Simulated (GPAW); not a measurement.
# Local fields in the dielectric function of TlBr (Pm-3m), part 2 of 2

Aim: the dielectric function of TlBr (Pm-3m), with and without local fields.

GPAW 26.7.0; PBE and many-body steps on it, plane waves.

So far. Step 4 (ALDA response): The static value is 5.93. Step 5 (RPA response, local-field cutoff (8×8×8 mesh, 83 bands …): The static value is 6.53.

## (7) RPA response, scissors (8×8×8 mesh, 83 bands, screening to 50 eV, broadening 0.2 eV)

Level of this step: linear response, RPA, on PBE, plane waves, PAW (GPAW).

run.py

```python
import json
import numpy as np
from gpaw.mpi import world
from gpaw.response.df import DielectricFunction

df = DielectricFunction('full.gpw',
    ecut=50,
    nbands=83,
    eta=0.2,
    frequencies={'type': 'nonlinear', 'domega0': 0.05, 'omega2': 10.0},
    intraband=False,
    eshift=0.5,
    txt='df.txt')
res = {'optical': {}, 'eels': []}
for d in 'x':
    y0, y = df.get_dielectric_function(direction=d, xc='RPA', filename=None)
    res['optical'][d] = [y0.real, y0.imag, y.real, y.imag]
res['w'] = df.get_frequencies()
for q_c in []:
    res['eels'].append(df.get_eels_spectrum(q_c=q_c, xc='RPA', filename=None))

if world.rank == 0:
    with open('result.json', 'w') as f:
        json.dump(res, f, default=lambda x: x.tolist())
```

The run is started by

```bash
> mpirun -n 12 gpaw python run.py
```

Numbers of over 12 decimals in the logs are rounded to 6 here.

Output:

```text
Using integrator: PointIntegrator
NonLinearFrequencyDescriptor(from 0.000 to 74.777 eV, 366 points)
Nonperiodic BCs:  [False False False]
Using integrator: PointIntegrator
NonLinearFrequencyDescriptor(from 0.000 to 74.777 eV, 366 points)
Nonperiodic BCs:  [False False False]

Calculating chi0 body with:
    Ground state adapter containing:
    Number of spins: 1
    Number of kpoints: 512
    Number of irreducible kpoints: 35
    Number of completely occupied states: 10
    Number of partially occupied states: 10
    Occupied states memory: 1.220703125 M / cpu

[...]
Number of spins: 1
    Number of kpoints: 512
    Number of irreducible kpoints: 35
    Number of completely occupied states: 10
    Number of partially occupied states: 10
    Occupied states memory: 1.220703125 M / cpu

    Linear response parametrization:
    Number of frequency points: 366
    Planewave cutoff: 50.0
    Number of bands: 83
    Number of planewaves: 57
    Broadening (eta): 0.2
Integrating chi0 head and wings.

Symmetries of q_c:
    Direct symmetries (Uq -> q): 48
    Indirect symmetries (TUq -> q): 0
In total 48 allowed symmetries.

  [... matrices ...]
35 groups of equivalent kpoints. 93.1640625% reduction.

Integral kind: spectral function wings
```

The job ended after 23 s (12 MPI ranks of AMD EPYC 7R43, shared host; peak memory 3.5 GiB; 1.8 min of CPU time).

Numbers from this step:

```yaml
eps_at_zero_frequency: 5.269
the_same_without_local_fields: 6.031
```

The static value is 5.27.

The ε₂ has structure finer than the step of the table below, so its rows give means over 2 eV, whole bins alone (the curve runs from 0 to 39.8 eV). Peaks (eV: height): xx, no local fields 5.2: 11.3; xx, local fields 5.2: 9.22.

RPA, broadening 0.2 eV. Table of ε₂ by photon energy; means over each step:

```csv
photon energy (eV),"xx, no local fields","xx, local fields"
2,0.487,0.436
4,5.26,4.45
6,7.87,6.63
8,3.12,2.51
10,2.51,1.94
12,1.38,1.12
14,1.48,1.12
16,1.17,1.05
18,0.569,0.571
20,0.380,0.415
22,0.294,0.397
24,0.305,0.403
26,0.273,0.321
28,0.225,0.251
30,0.249,0.271
32,0.234,0.242
34,0.164,0.192
36,0.163,0.181
38,0.151,0.149
```

## (8) RPA response, tetrahedron integration (8×8×8 mesh, 83 bands, screening to 50 eV, broadening 0.2 eV)

run.py: that of step 7 with these lines changed.

```diff
@@ -11,3 +11,3 @@
     intraband=False,
-    eshift=0.5,
+    integrationmode='tetrahedron integration',
     txt='df.txt')
```

The run is started by

```bash
> mpirun -n 12 gpaw python run.py
```

Output:

```text
Using integrator: TetrahedronIntegrator
NonLinearFrequencyDescriptor(from 0.000 to 74.777 eV, 366 points)
Nonperiodic BCs:  [False False False]
Using integrator: TetrahedronIntegrator
NonLinearFrequencyDescriptor(from 0.000 to 74.777 eV, 366 points)
Nonperiodic BCs:  [False False False]

Calculating chi0 body with:
    Ground state adapter containing:
    Number of spins: 1
    Number of kpoints: 512
    Number of irreducible kpoints: 35
    Number of completely occupied states: 10
    Number of partially occupied states: 10
    Occupied states memory: 1.220703125 M / cpu

[...]
Ground state adapter containing:
    Number of spins: 1
    Number of kpoints: 512
    Number of irreducible kpoints: 35
    Number of completely occupied states: 10
    Number of partially occupied states: 10
    Occupied states memory: 1.220703125 M / cpu

    Linear response parametrization:
    Number of frequency points: 366
    Planewave cutoff: 50.0
    Number of bands: 83
    Number of planewaves: 57
    Broadening (eta): 0.2
Integrating chi0 head and wings.

Symmetries of q_c:
    Direct symmetries (Uq -> q): 48
    Indirect symmetries (TUq -> q): 0
In total 48 allowed symmetries.

  [... matrices ...]
35 groups of equivalent kpoints. 93.1640625% reduction.
```

Wall time 44 s (12 MPI ranks); peak memory 3.6 GiB.

Numbers from this step:

- ε at zero frequency: 5.610
- the same without local fields: 6.448

The static value is 5.61.

RPA, broadening 0.2 eV. Table of ε₂ by photon energy; read off at these points:

| photon energy (eV) | xx, no local fields | xx, local fields |
| --- | --- | --- |
| 0.0 | 0 | 0 |
| 1.0 | 0.112 | 0.0965 |
| 2.0 | 0.521 | 0.462 |
| 3.0 | 2.53 | 2.25 |
| 4.0 | 7.14 | 6.00 |
| 4.8 | 11.1 | 9.11 |
| 5.0 | 10.3 | 8.65 |
| 6.0 | 6.13 | 5.26 |
| 7.0 | 4.07 | 3.54 |
| 8.0 | 2.08 | 1.46 |
| 9.0 | 2.77 | 1.92 |
| 9.4 | 3.10 | 2.17 |
| 10.0 | 2.33 | 1.98 |
| 11.0 | 1.43 | 1.23 |
| 12.0 | 1.46 | 0.980 |
| 13.0 | 1.47 | 0.969 |
| 14.0 | 1.44 | 1.26 |
| 15.0 | 1.17 | 0.991 |
| 16.0 | 1.23 | 1.10 |
| 17.0 | 0.605 | 0.606 |
| 18.0 | 0.517 | 0.437 |
| 19.0 | 0.436 | 0.475 |
| 20.0 | 0.288 | 0.366 |
| 21.0 | 0.313 | 0.412 |
| 22.0 | 0.278 | 0.365 |
| 23.0 | 0.325 | 0.403 |
| 24.0 | 0.308 | 0.416 |
| 25.0 | 0.275 | 0.332 |
| 26.0 | 0.276 | 0.297 |
| 27.0 | 0.242 | 0.276 |
| 28.0 | 0.179 | 0.214 |
| 29.0 | 0.285 | 0.257 |
| 30.0 | 0.234 | 0.286 |
| 31.0 | 0.237 | 0.238 |
| 32.0 | 0.247 | 0.232 |
| 33.0 | 0.164 | 0.205 |
| 34.0 | 0.147 | 0.173 |
| 35.0 | 0.182 | 0.189 |
| 36.0 | 0.145 | 0.185 |
| 37.0 | 0.135 | 0.135 |
| 38.0 | 0.156 | 0.143 |
| 39.0 | 0.137 | 0.178 |

## (9) RPA response, no empty band (8×8×8 mesh, 10 bands, screening to 30 eV, broadening 0.2 eV)

run.py: that of step 8 with these lines changed.

```diff
@@ -6,4 +6,4 @@
 df = DielectricFunction('full.gpw',
-    ecut=50,
-    nbands=83,
+    ecut=30,
+    nbands=10,
     eta=0.2,
@@ -11,3 +11,2 @@
     intraband=False,
-    integrationmode='tetrahedron integration',
     txt='df.txt')
```

The run is started by

```bash
> mpirun -n 12 gpaw python run.py
```

Output:

```text
Using integrator: PointIntegrator
NonLinearFrequencyDescriptor(from 0.000 to 13.848 eV, 177 points)
Nonperiodic BCs:  [False False False]
Using integrator: PointIntegrator
NonLinearFrequencyDescriptor(from 0.000 to 13.848 eV, 177 points)
Nonperiodic BCs:  [False False False]

Calculating chi0 body with:
    Ground state adapter containing:
    Number of spins: 1
    Number of kpoints: 512
    Number of irreducible kpoints: 35
    Number of completely occupied states: 10
    Number of partially occupied states: 10
    Occupied states memory: 1.220703125 M / cpu

[...]
Number of spins: 1
    Number of kpoints: 512
    Number of irreducible kpoints: 35
    Number of completely occupied states: 10
    Number of partially occupied states: 10
    Occupied states memory: 1.220703125 M / cpu

    Linear response parametrization:
    Number of frequency points: 177
    Planewave cutoff: 30.0
    Number of bands: 10
    Number of planewaves: 27
    Broadening (eta): 0.2
Integrating chi0 head and wings.

Symmetries of q_c:
    Direct symmetries (Uq -> q): 48
    Indirect symmetries (TUq -> q): 0
In total 48 allowed symmetries.

  [... matrices ...]
35 groups of equivalent kpoints. 93.1640625% reduction.

Integral kind: spectral function wings
```

Wall time 21 s (12 MPI ranks); peak memory 3 GiB; 83 s of CPU time.

This step gave:

```
ε at zero frequency           : 1
the same without local fields : 1
```

The run ended normally, though the input holds a fault or crude settings.

The fault put into this input: no empty band.

## (10) The runs together

Times are wall times on 12 MPI ranks of AMD EPYC 7R43, shared host, good to a factor of about two.

| run | ε(0) | without local fields | time |
| --- | --- | --- | --- |
| RPA response | 5.68 | 6.54 | 26 s |
| ALDA response | 5.93 | 6.54 | 19 s |
| RPA response, local-field cutoff (8×8×8 mesh, 83 bands, screening to 15 eV, broadening 0.2 eV) | 6.53 | 6.54 | 14 s |
| RPA response, fewer bands (8×8×8 mesh, 12 bands, screening to 50 eV, broadening 0.2 eV) | 4.93 | 5.27 | 15 s |
| RPA response, scissors (8×8×8 mesh, 83 bands, screening to 50 eV, broadening 0.2 eV) | 5.27 | 6.03 | 23 s |
| RPA response, tetrahedron integration (8×8×8 mesh, 83 bands, screening to 50 eV, broadening 0.2 eV) | 5.61 | 6.45 | 44 s |

## (11) Results

| Quantity | Value |
| --- | --- |
| RPA response | ε(0) 5.68 |
| ALDA response | ε(0) 5.93 |
| RPA response, local-field cutoff (8×8×8 mesh, 83 bands, screening to 15 eV, broadening 0.2 eV) | ε(0) 6.53 |
| RPA response, fewer bands (8×8×8 mesh, 12 bands, screening to 50 eV, broadening 0.2 eV) | ε(0) 4.93 |
| RPA response, scissors (8×8×8 mesh, 83 bands, screening to 50 eV, broadening 0.2 eV) | ε(0) 5.27 |
| RPA response, tetrahedron integration (8×8×8 mesh, 83 bands, screening to 50 eV, broadening 0.2 eV) | ε(0) 5.61 |

In words: In the optical limit the electronic ε(0) is 5.68, against 6.54 without local fields. ALDA response: ε(0) = 5.93. RPA response, local-field cutoff (8×8×8 mesh, 83 bands, screening to 15 eV, broadening 0.2 eV): ε(0) = 6.53. RPA response, fewer bands (8×8×8 mesh, 12 bands, screening to 50 eV, broadening 0.2 eV): ε(0) = 4.93. RPA response, scissors (8×8×8 mesh, 83 bands, screening to 50 eV, broadening 0.2 eV): ε(0) = 5.27. RPA response, tetrahedron integration (8×8×8 mesh, 83 bands, screening to 50 eV, broadening 0.2 eV): ε(0) = 5.61. ε(0) converges slowly with a Γ-centred mesh, and this one is not shown settled. Unless a shift is named, the levels are those of the density functional, and only a kernel with a long-range part can bind an exciton.

[Paths, hosts, dates, memory and timing lines, banners, echoed tables and standing remarks are left out of the program output.]

[Logs are printed without paths, hosts, clocks, repeated set-up lines and the standing remarks that a program may print on its own settings, such as how far it seeks lower states.]

[Runs of the session that timed out or met a known fault of the program may be left out.]

[Hosts, paths, dates, database ids (printed as entryN), source tags and the programs' standing remarks are cut or masked in the printed files.]
